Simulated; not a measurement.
# From PBEsol to G0W0: CdBr2 (layers cut from the bulk crystal)

How far does one-shot GW move the PBEsol gap of CdBr2 (layers cut from the bulk crystal)?

Program: an electronic-structure code. Level of theory: PBEsol, then G0W0 on it, plane waves, PAW. Results are calculated unless marked as measured.

**1. The structure**

The cell holds 6 atoms: 4 Br and 2 Cd. Its edges and angles: a = 3.985 Å, b = 3.985 Å, c = 46.000 Å, α = 90.0°, β = 90.0°, γ = 120.0°. It derives from CdBr2. Regions: layer 1, 3 atoms (2 Br and 1 Cd); layer 2, 3 atoms (2 Br and 1 Cd). Vacuum lies along c.

The start is a generated structure, not a measured one. At the settings of the band run the largest force is still 0.05 eV/Å. The default PAW set here is soft_2. Its files were made with PBE. The Coulomb interaction is cut off across the vacuum.

**2. Relaxation**

Gaps follow bond lengths, so the structure is brought to rest first.

This step: DFT, PBEsol-D3(BJ), plane waves, PAW.

input.yaml

```yaml
crystal:
  lattice:
    - [3.985, 0.0, 0.0]
    - [-1.9925, 3.4511112341, 0.0]
    - [0.0, 0.0, 46.0]
  atoms:
    - { symbol: Br, position: [0.0, 0.0, 0.3976005398] }
    - { symbol: Cd, position: [0.33333333, 0.66666667, 0.4317336989] }
    - { symbol: Br, position: [0.66666667, 0.33333333, 0.4658668495] }
    - { symbol: Br, position: [0.0, 0.0, 0.5341331505] }
    - { symbol: Cd, position: [0.66666667, 0.33333333, 0.5682663011] }
    - { symbol: Br, position: [0.33333333, 0.66666667, 0.6023994602] }
  periodic: [true, true, false]
kpoints:
  mp_grid: { grid: [6, 6, 1] }
hamiltonian:
  xc: pbesol
  dispersion: d3bj
scf:
  occupations: { method: fermi_dirac, width: 0.02 }
relax:
  f_tol: 0.01
  max_steps: 100
  cell: {}
```

Started as:

```sh
$ dft run input.yaml --threads 4 --pin off --max-ram 17510MiB --backend cpu --events-out ev --progress --plain --runs-dir out
```

Numbers of over 12 decimals in the logs are rounded to 6 here.

The log of the run:

```text
Engine: dft, aarch64-unknown-linux-gnu
Pseudopotentials: kind: paw
Pseudopotential: Br, paw, valence charge 7, recommended cutoff 420 eV (normal), Br.paw
Pseudopotential: Cd, paw, valence charge 20, recommended cutoff 420 eV (normal), Cd.paw
Functional definition: PBEsol
  exchange = pbesol_x
  correlation = pbesol_c
Crystal: 6 atoms, lattice volume = 632.623 Å³
Basis set: ecut = 420 eV, 12489 PW (Γ), exchange–correlation on 54×54×640 points (8 copies of the dense FFT grid, shifted against one another)
Bands: 41, of which v1, the nominal top of the filled ones, is band 34 counted from 1 (33 counted from 0)
Symmetry: 6 space group operations
Space group: P3m1 (ITA 156), of the structure as read, at distance tolerance 8.6e-5 Å
k-points: 7 of 36 (time reversal used)
Non-local potential: Br, projectors of the file, l = 0: 2, l = 1: 2, l = 2: 2
Non-local potential: Cd, projectors of the file, l = 0: 3, l = 1: 2, l = 2: 2, l = 3: 1
PAW form: soft (Blöchl's): semilocal exchange-correlation on the pseudo side does not see the compensation charge
PAW frozen core: Br, regenerated for the run's functional, and the local potential with it (the file was generated under x = pbe(κ = 0.804, μ = 0.219515), c = pbe(β = 0.066725))
PAW frozen core: Cd, regenerated for the run's functional, and the local potential with it (the file was generated under x = pbe(κ = 0.804, μ = 0.219515), c = pbe(β = 0.066725))
PAW one-centre angular grid: Br, 110 points (default); XC on 64 Gauss nodes
PAW one-centre angular grid: Cd, 590 points (default); XC on 64 Gauss nodes
Initial density: superposition of atomic densities (neutral atoms: chi_scale 0, normalization atom), corrected by the library's trained network
Initial wavefunctions: pseudopotential atomic-orbital guess
Functional: x = pbesol(κ = 0.804, μ = 0.123457), c = pbesol(β = 0.046)
SCF iter   1: F=—  HF=-27320.324883 eV  |F-HF|=—  |Δ(HF+E_count)|=         —  Δρ=1.70e-3  dr2=2.27e-2  ethr=1.77e-3  ⟨swp⟩=23.1  Hψ=2129  notcnv=0
preconditioner: auto → Resta (q_TF=auto, 1.881 Å⁻¹)  ε∞=1.8  [insulator: Δε(μ)=2.969 eV  Ē_g=11.563 eV  σ=0.020 eV  W_gap=1.00  n_scr=68 (ndim 8)  ℏωp=10.6 eV  f_vac=0.720  D(μ)=0.00/eV (n_scr^D=0)  ε∞_Penn≈1.8  vacuum switching on, ρ_ref=9.7e-3 e/Å³]
SCF iter   2: F=—  HF=-27320.323512 eV  |F-HF|=—  |Δ(HF+E_count)|=   1.37e-3  Δρ=6.37e-4  dr2=2.31e-3  ethr=3.33e-5  ⟨swp⟩=4.1  Hψ=806  notcnv=0  defer=17
SCF iter   3: F=—  HF=-27320.323360 eV  |F-HF|=—  |Δ(HF+E_count)|=   1.52e-4  Δρ=1.99e-4  dr2=4.16e-4  ethr=3.39e-6  ⟨swp⟩=2.9  Hψ=648  notcnv=0  defer=17
SCF iter   4: F=—  HF=-27320.323365 eV  |F-HF|=—  |Δ(HF+E_count)|=   4.82e-6  Δρ=8.96e-5  dr2=1.10e-4  ethr=6.11e-7  ⟨swp⟩=3.1  Hψ=494  notcnv=0  defer=17
SCF iter   5: F=—  HF=-27320.323368 eV  |F-HF|=—  |Δ(HF+E_count)|=   3.90e-6  Δρ=3.16e-5  dr2=7.31e-6  ethr=1.61e-7  ⟨swp⟩=2.3  Hψ=367  notcnv=0  defer=17
SCF iter   6: F=—  HF=-27320.323485 eV  |F-HF|=—  |Δ(HF+E_count)|=   1.17e-4  Δρ=8.70e-6  dr2=6.29e-7  ethr=1.07e-8  ⟨swp⟩=3.3  Hψ=580  notcnv=0  defer=17
SCF iter   7: F=-27320.323486 eV  HF=-27320.323486 eV  |F-HF|=5.51e-8  |Δ(HF+E_count)|=   4.75e-7  Δρ=2.33e-6  dr2=3.68e-8  ethr=1.47e-10  ⟨swp⟩=6.6  Hψ=1341  notcnv=0
SCF 1 converged in 7 iterations: F = -27320.323486 eV  dr2 = 3.68e-8
  greatest PAW one-centre occupation: 1.000 electrons in one spin orbital (limit 2), on the Cd atom at site 1 (counted from 0), in its partial waves of l = 0
relax step   1: F+E_penalty+E_count = -27320.32348602 eV  Δ(F+E_penalty+E_count) = +0.000e0 eV  max|allowed force component| = 1.804e-1 eV/Å  Δτ_max = 0.0000 Å  P = -2.266 N/m  Ω = 632.623 Å³  fix = [c, alpha, beta]  reactions: c -0.000 N/m  (7 SCF iters, dr2 threshold 1.00e-7 eV, accepted)
[...]
relax step   2: F+E_penalty+E_count = -27320.36072648 eV  Δ(F+E_penalty+E_count) = -3.724e-2 eV  max|allowed force component| = 9.838e-2 eV/Å  Δτ_max = 0.1940 Å  P = +0.064 N/m  Ω = 617.742 Å³  energy of the carried Pulay correction = +5.915e-4 eV  fix = [c, alpha, beta]  reactions: c +0.000 N/m  (8 SCF iters, dr2 threshold 6.00e-7 eV, accepted)
[...]
relax step   3: F+E_penalty+E_count = -27320.36615971 eV  Δ(F+E_penalty+E_count) = -5.433e-3 eV  max|allowed force component| = 2.243e-2 eV/Å  Δτ_max = 0.0820 Å  P = -0.210 N/m  Ω = 615.349 Å³  energy of the carried Pulay correction = +6.879e-4 eV  fix = [c, alpha, beta]  reactions: c -0.000 N/m  (6 SCF iters, dr2 threshold 6.00e-7 eV, accepted)
[...]
relax step   4: F+E_penalty+E_count = -27320.36687189 eV  Δ(F+E_penalty+E_count) = -7.122e-4 eV  max|allowed force component| = 3.485e-2 eV/Å  Δτ_max = 0.0182 Å  P = -0.141 N/m  Ω = 611.461 Å³  energy of the carried Pulay correction = +8.453e-4 eV  fix = [c, alpha, beta]  reactions: c -0.000 N/m  (6 SCF iters, dr2 threshold 3.14e-8 eV, accepted)
[...]
relax step   5: F+E_penalty+E_count = -27320.36725071 eV  Δ(F+E_penalty+E_count) = -3.788e-4 eV  max|allowed force component| = 1.917e-3 eV/Å  Δτ_max = 0.0098 Å  P = -0.009 N/m  Ω = 611.193 Å³  energy of the carried Pulay correction = +8.562e-4 eV  fix = [c, alpha, beta]  reactions: c -0.000 N/m  (5 SCF iters, dr2 threshold 7.59e-8 eV, accepted)
[...]
relax step   6: F+E_penalty+E_count = -27320.36631919 eV  Δ(F+E_penalty+E_count) = +9.315e-4 eV  max|allowed force component| = 1.884e-3 eV/Å  Δτ_max = 0.0000 Å  P = -0.005 N/m  Ω = 611.193 Å³  fix = [c, alpha, beta]  reactions: c -0.000 N/m  stress off target by 4.80e-3 N/m on what of the cell is left free  SCF on the basis re-selected at this cell (its energy is not comparable with the rows above)  (7 SCF iters)
basis re-selected at this cell: Δ(F+E_penalty+E_count) = +9.315e-4 eV, ΔP = +0.004 N/m vs the last step (what re-selecting the basis moved, of the pressure what is left beyond the Pulay correction that the steps carried, after the strain that the cell walked since its last selection, with what the two solves' SCF thresholds leave and, on support functions, any second-order correction that the steps lacked; it is no m [...]
SCF converged after 7 iterations
Free energy (F): -27320.366319 eV
Harris-Foulkes:  -27320.366319 eV  (|F-HF|=1.67e-10)
Internal energy: -27320.366319 eV  (E = F + TS)
E sigma→0 (E₀):  -27320.366319 eV
Fermi energy:    -5.531784 eV
--- Per-component energies (eV) ---
  E_band       = -1906.741823
  E_kinetic    = 1543.369799
  E_local      = -254420.164985  (includes V_loc(G=0)·N_el)
  E_nonlocal   = 358.966773
  E_hartree    = 126298.677511
  E_xc         = -1395.385505
  E_vxc        = -855.341569  (∫ρ·V_xc dr)
  E_paw        = -16842.499726  (= ΣΔE_a)
  E_vpaw       = -1130.926804  (= ΣTr[D̂ρ^β])
  E_aug_tail   = 0.000023  (compensation charges beyond the density's cutoff)
  E_ewald      = 117136.873992
  E_disp       = -1.257200  (pairwise vdW)
  E_core_change = 1.053001  (= ΣΔE_core)
  E_smearing   = -0.000000  (= −TS)
  E_closure    = -0.000000  (closes the sum)
  Σ components = -27320.366319   (vs F -27320.366319, Δ=0.00e0)
--- Forces (eV/Å), atoms counted from 1 ---
  atom   1  Br     0.00000000    -0.00000000     0.00048383
  atom   2  Cd     0.00000000     0.00000000    -0.00120860
  atom   3  Br     0.00000000     0.00000000    -0.00170730
  atom   4  Br     0.00000000     0.00000000     0.00188390
  atom   5  Cd    -0.00000000    -0.00000000     0.00111777
  atom   6  Br     0.00000000    -0.00000000    -0.00056943
  max |Σ_I F_I| component: 1.61e-7 eV/Å
--- 2D stress c σ (N/m, compression-positive) ---
       -0.004802       0.000000      -0.000000
       -0.000000      -0.004802      -0.000000
       -0.000000      -0.000000      -0.000000
  P = ½ c Tr σ = -0.0048 N/m
--- Relaxed structure (5 steps of the walk, 5 accepted, 1 SCFs on fresh bases) ---
  F+E_penalty+E_count = -27320.36631919 eV   max|allowed force component| = 1.884e-3 eV/Å   (the final SCF, on the basis selected at the relaxed cell)
  cell:  # Å, volume = 611.1933 Å³
    - [3.916923, 0, 0]
    - [-1.958462, 3.392155, 0]
    - [0, 0, 46.0]
  atoms:
    - { symbol: Br, position: [9.460826960485555e-19, 0, 0.399815] }
    - { symbol: Cd, position: [0.333333, 0.666667, 0.434016] }
    - { symbol: Br, position: [0.666667, 0.333333, 0.468015] }
    - { symbol: Br, position: [-9.195120732817208e-19, 0, 0.531981] }
    - { symbol: Cd, position: [0.666667, 0.333333, 0.565987] }
    - { symbol: Br, position: [0.333333, 0.666667, 0.600186] }
```

Run time: 18 s. Hardware: 4 threads of Arm Neoverse V2, shared host; peak memory 0.93 GiB.

Relaxation path:

```
step  energy less that of the first step (eV)  largest force component (eV/Å)  volume (Å³)
   1                                   0.0000                          0.1804       632.62
   2                                  -0.0372                          0.0984       617.74
   3                                  -0.0427                          0.0224       615.35
   4                                  -0.0434                          0.0349       611.46
   5                                  -0.0438                          0.0019       611.19
  6*                                  -0.0428                          0.0019       611.19
```

Relaxation steps marked * repeat the geometry before them on a plane-wave basis chosen anew for their cell, so energy and pressure can jump there.

The run keeps the 6 symmetry operations that it works with, so distortions that break them were not tested.

```
cell as run  before  after  change
      a (Å)   3.985  3.917  -1.7 %
      b (Å)   3.985  3.917  -1.7 %
```

The atoms that moved most (Å, along periodic axes as changes of fractional coordinates times the final cell, across vacuum about the mean position):

```
atom     dx     dy      dz  length
 Cd2  0.000  0.000   0.105   0.105
 Cd5  0.000  0.000  -0.105   0.105
 Br1  0.000  0.000   0.102   0.102
 Br6  0.000  0.000  -0.102   0.102
 Br4  0.000  0.000  -0.099   0.099
 Br3  0.000  0.000   0.099   0.099
```

Final coordinates:

```xyz
6
Lattice="3.9169 0.0000 0.0000 -1.9585 3.3922 0.0000 0.0000 0.0000 46.0000" Properties=species:S:1:pos:R:3
Br    0.0000    0.0000   18.3915
Cd    0.0000    2.2614   19.9648
Br    1.9585    1.1307   21.5287
Br    0.0000    0.0000   24.4711
Cd    1.9585    1.1307   26.0354
Br    0.0000    2.2614   27.6085
```

**3. The PBEsol band structure**

The cheap functional maps the bands first; the places of the edges decide which points the dearer methods must see.

This step: DFT, PBEsol, plane waves, PAW.

The cell differs from the one that the last finished run ended in (c 46.000 → 41.600 Å).

input.yaml

```yaml
crystal:
  lattice:
    - [3.916923109, 0.0, 0.0]
    - [-1.9584615545, 3.392154917, 0.0]
    - [0.0, 0.0, 41.6]
  atoms:
    - { symbol: Br, position: [0.0, 0.0, 0.389218264] }
    - { symbol: Cd, position: [0.3333333333, 0.6666666667, 0.4270368517] }
    - { symbol: Br, position: [0.6666666667, 0.3333333333, 0.4646310689] }
    - { symbol: Br, position: [0.0, 0.0, 0.5353627557] }
    - { symbol: Cd, position: [0.6666666667, 0.3333333333, 0.572966404] }
    - { symbol: Br, position: [0.3333333333, 0.6666666667, 0.610781736] }
  periodic: [true, true, false]
kpoints:
  mp_grid: { grid: [6, 6, 1] }
  band_path:
    path:
      - [0, 0, 0]
      - [0.5, 0, 0]
      - [0.3333333333333, 0.3333333333333, 0]
      - [0, 0, 0]
    npoints: 10
hamiltonian:
  xc: pbesol
scf:
  occupations: { method: fermi_dirac, width: 0.02 }
  n_extra_bands: 6
output:
  eigenvalues: true
  forces: true
  stress: true
  write_density: true
  write_potential: true
  elf: true
  volumetric_format: npy
```

The log of the run:

```text
[...]
Crystal: 6 atoms, lattice volume = 552.731 Å³
Basis set: ecut = 420 eV, 10939 PW (Γ), exchange–correlation on 54×54×576 points (8 copies of the dense FFT grid, shifted against one another)
Bands: 40, of which v1, the nominal top of the filled ones, is band 34 counted from 1 (33 counted from 0)
Symmetry: 6 space group operations
[...]
k-points: 7 of 36 (time reversal used)
[...]
SCF iter   1: F=—  HF=-27319.108939 eV  |F-HF|=—  |Δ(HF+E_count)|=         —  Δρ=1.82e-3  dr2=2.22e-2  ethr=1.77e-3  ⟨swp⟩=21.9  Hψ=2069  notcnv=0
[...]
SCF iter   7: F=-27319.109114 eV  HF=-27319.109114 eV  |F-HF|=7.14e-8  |Δ(HF+E_count)|=   1.77e-7  Δρ=3.65e-6  dr2=5.64e-8  ethr=1.47e-10  ⟨swp⟩=24.9  Hψ=3250  notcnv=0
SCF 1 converged in 7 iterations: F = -27319.109114 eV  dr2 = 5.64e-8
[...]
NSCF: frozen V_eff on 31 k-points
WARN: The output density's exchange-correlation potential varies sharply where the density is thin. Do not read a vacuum level from v_tot or v_xc, or from such a field of the output density. On a cell that repeats whose density bears no net charge and no dipole along the vacuum's axis use v_es (v_loc + v_h of the components); under efield.dipole_correction with no amplitude use v_es + v_field, which holds any externa [...]
SCF converged after 7 iterations
Free energy (F): -27319.109114 eV
[...]
Internal energy: -27319.109114 eV  (E = F + TS)
E sigma→0 (E₀):  -27319.109114 eV
Fermi energy:    -5.531836 eV
[...]
--- Forces (eV/Å), atoms counted from 1 ---
  atom   1  Br    -0.00000000    -0.00000000    -0.05075356
  atom   2  Cd     0.00000000     0.00000000    -0.05276984
  atom   3  Br     0.00000000     0.00000000    -0.02687152
  atom   4  Br     0.00000000     0.00000000     0.02702102
  atom   5  Cd    -0.00000000    -0.00000000     0.05266514
  atom   6  Br    -0.00000000    -0.00000000     0.05071233
  max |Σ_I F_I| component: 3.58e-6 eV/Å
--- 2D stress c σ (N/m, compression-positive) ---
        1.518907       0.000000       0.000000
        0.000000       1.518907       0.000000
        0.000000       0.000000       0.000000
  P = ½ c Tr σ = 1.5189 N/m
--- Band table (eV; the first three rows and the last of 7) ---
  k-point 0: bands = [... 30 lower, -7.1684, -7.1684, -7.0806, -7.0806, -4.0095, -3.2692, -1.8427 (-1.8427°), -1.8390 (-1.8390°), ... 2 higher]
  k-point 1: bands = [... 30 lower, -7.7882, -7.3554, -7.2345, -7.1072, -3.1529, -2.8421, -0.9974 (-0.9974°), -0.9435 (-0.9435°), ... 2 higher]
  k-point 2: bands = [... 30 lower, -7.7578, -7.3476, -7.3338, -7.1663, -3.1090, -2.8655, -1.1795, -0.8422, ... 2 higher]
  k-point 6: bands = [... 30 lower, -7.8964, -7.6555, -7.6486, -7.4048, -2.6844, -2.6471, -0.0500, 0.1652, ... 2 higher]
  ° read free of the cell's end (the report's vacuum.weakly_bound_levels)
```

Wall time 11 s (4 threads); peak memory 1 GiB; 44 s of CPU time.

This step gave:

| Item | Value |
| --- | --- |
| filled bands | 34 |
| gap | 3.071 eV |
| valence top at | Γ |
| conduction bottom at | Γ |
| least direct gap | 3.071 eV |
| cell height | 41.6 Å |
| thickness between outer atoms | 9.217 Å |
| ionisation potential (top face) | 7.079 eV |
| electron affinity (top face) | 4.008 eV |

The gap is direct, at Γ.

The electronic bands at the labelled points (eV, zero at the top of the highest nominally filled band):

```
  point  band 31  band 32  band 33  band 34  band 35  band 36  band 37  band 38
      Γ    -0.09    -0.09     0.00     0.00     3.07     3.81     5.24     5.24
halfway    -0.82    -0.25    -0.21    -0.06     4.19     4.36     6.00     6.31
      M    -0.52    -0.32    -0.29    -0.12     3.63     3.85     5.82     6.08
halfway    -0.71    -0.55    -0.41    -0.25     4.09     4.22     6.53     6.73
      K    -0.82    -0.57    -0.57    -0.32     4.40     4.43     7.03     7.25
halfway    -0.64    -0.59    -0.41    -0.10     4.37     4.49     6.72     6.81
      Γ    -0.09    -0.09     0.00     0.00     3.07     3.81     5.24     5.24
```

Valence density in the ca plane at fractional y = 0.333, with atoms of Br and Cd within 0.2 Å of it. It is the smooth field of the valence electrons, not physical close to the nuclei.

Ten steps, logarithmic in the rise over the least value, from '0' (0 e/Å³) to '9' (21 e/Å³), each cell a mean:
```
00000000000000000000110001122221000001112221
00000000000000000000000001233332100000135763
00000000000000000000000001233233100000158996
00000000000000000000000001232233100000158996
00000000000000000000000001233332100000136764
00000000000000000000000001123321000001112332
00000000000000000001111111111110000011111111
00000000000000000011221111100000000112110001
00000000000000000011221111100000000112110001
00000000000000000001111111111100000111111111
```
Columns run along c (16.0 Å, from fractional 0.22 to 0.60 of the cell), rows up along a (3.9 Å). Atoms in or near the plane, at fractional coordinates: Br at (0.46, 0.67), Cd at (0.57, 0.67).

Electrostatic potential energy in the ca plane at fractional y = 0.333, with atoms of Br and Cd within 0.2 Å of it. With pseudopotentials it is smooth inside the atoms' cores, unlike the true potential.

Ten even steps from '0' (-41 eV) to '9' (0 eV), each cell a mean:
```
99999999999999999999999998887789999999886667
99999999999999999999999999840027999999853235
99999999999999999999999999700004899999731013
99999999999999999999999999600003899999731013
99999999999999999999999999830016999999853224
99999999999999999999999999886678999999876567
99999999999999999999988888889999999998888888
99999999999999999998888877899999999988899999
99999999999999999998888877899999999988899999
99999999999999999999888888899999999998898889
```
Columns run along c (16.0 Å, from fractional 0.22 to 0.60 of the cell; values clipped at the 3rd and 97th percentile), rows up along a (3.9 Å). Atoms in or near the plane, at fractional coordinates: Br at (0.46, 0.67), Cd at (0.57, 0.67).

[end of part 1 of 2]

[Paths, hosts, dates, memory and timing lines, banners, echoed tables and standing remarks are left out of the program output.]

[Logs are printed without paths, hosts, clocks, repeated set-up lines and the standing remarks that a program may print on its own settings, such as how far it seeks lower states.]

[Runs of the session that timed out or met a known fault of the program may be left out.]

[Cells called generated may have been cut or substituted from an entry of the Crystallography Open Database or the Materials Project.]

[Hosts, paths, dates, database ids (printed as entryN), source tags and the programs' standing remarks are cut or masked in the printed files.]
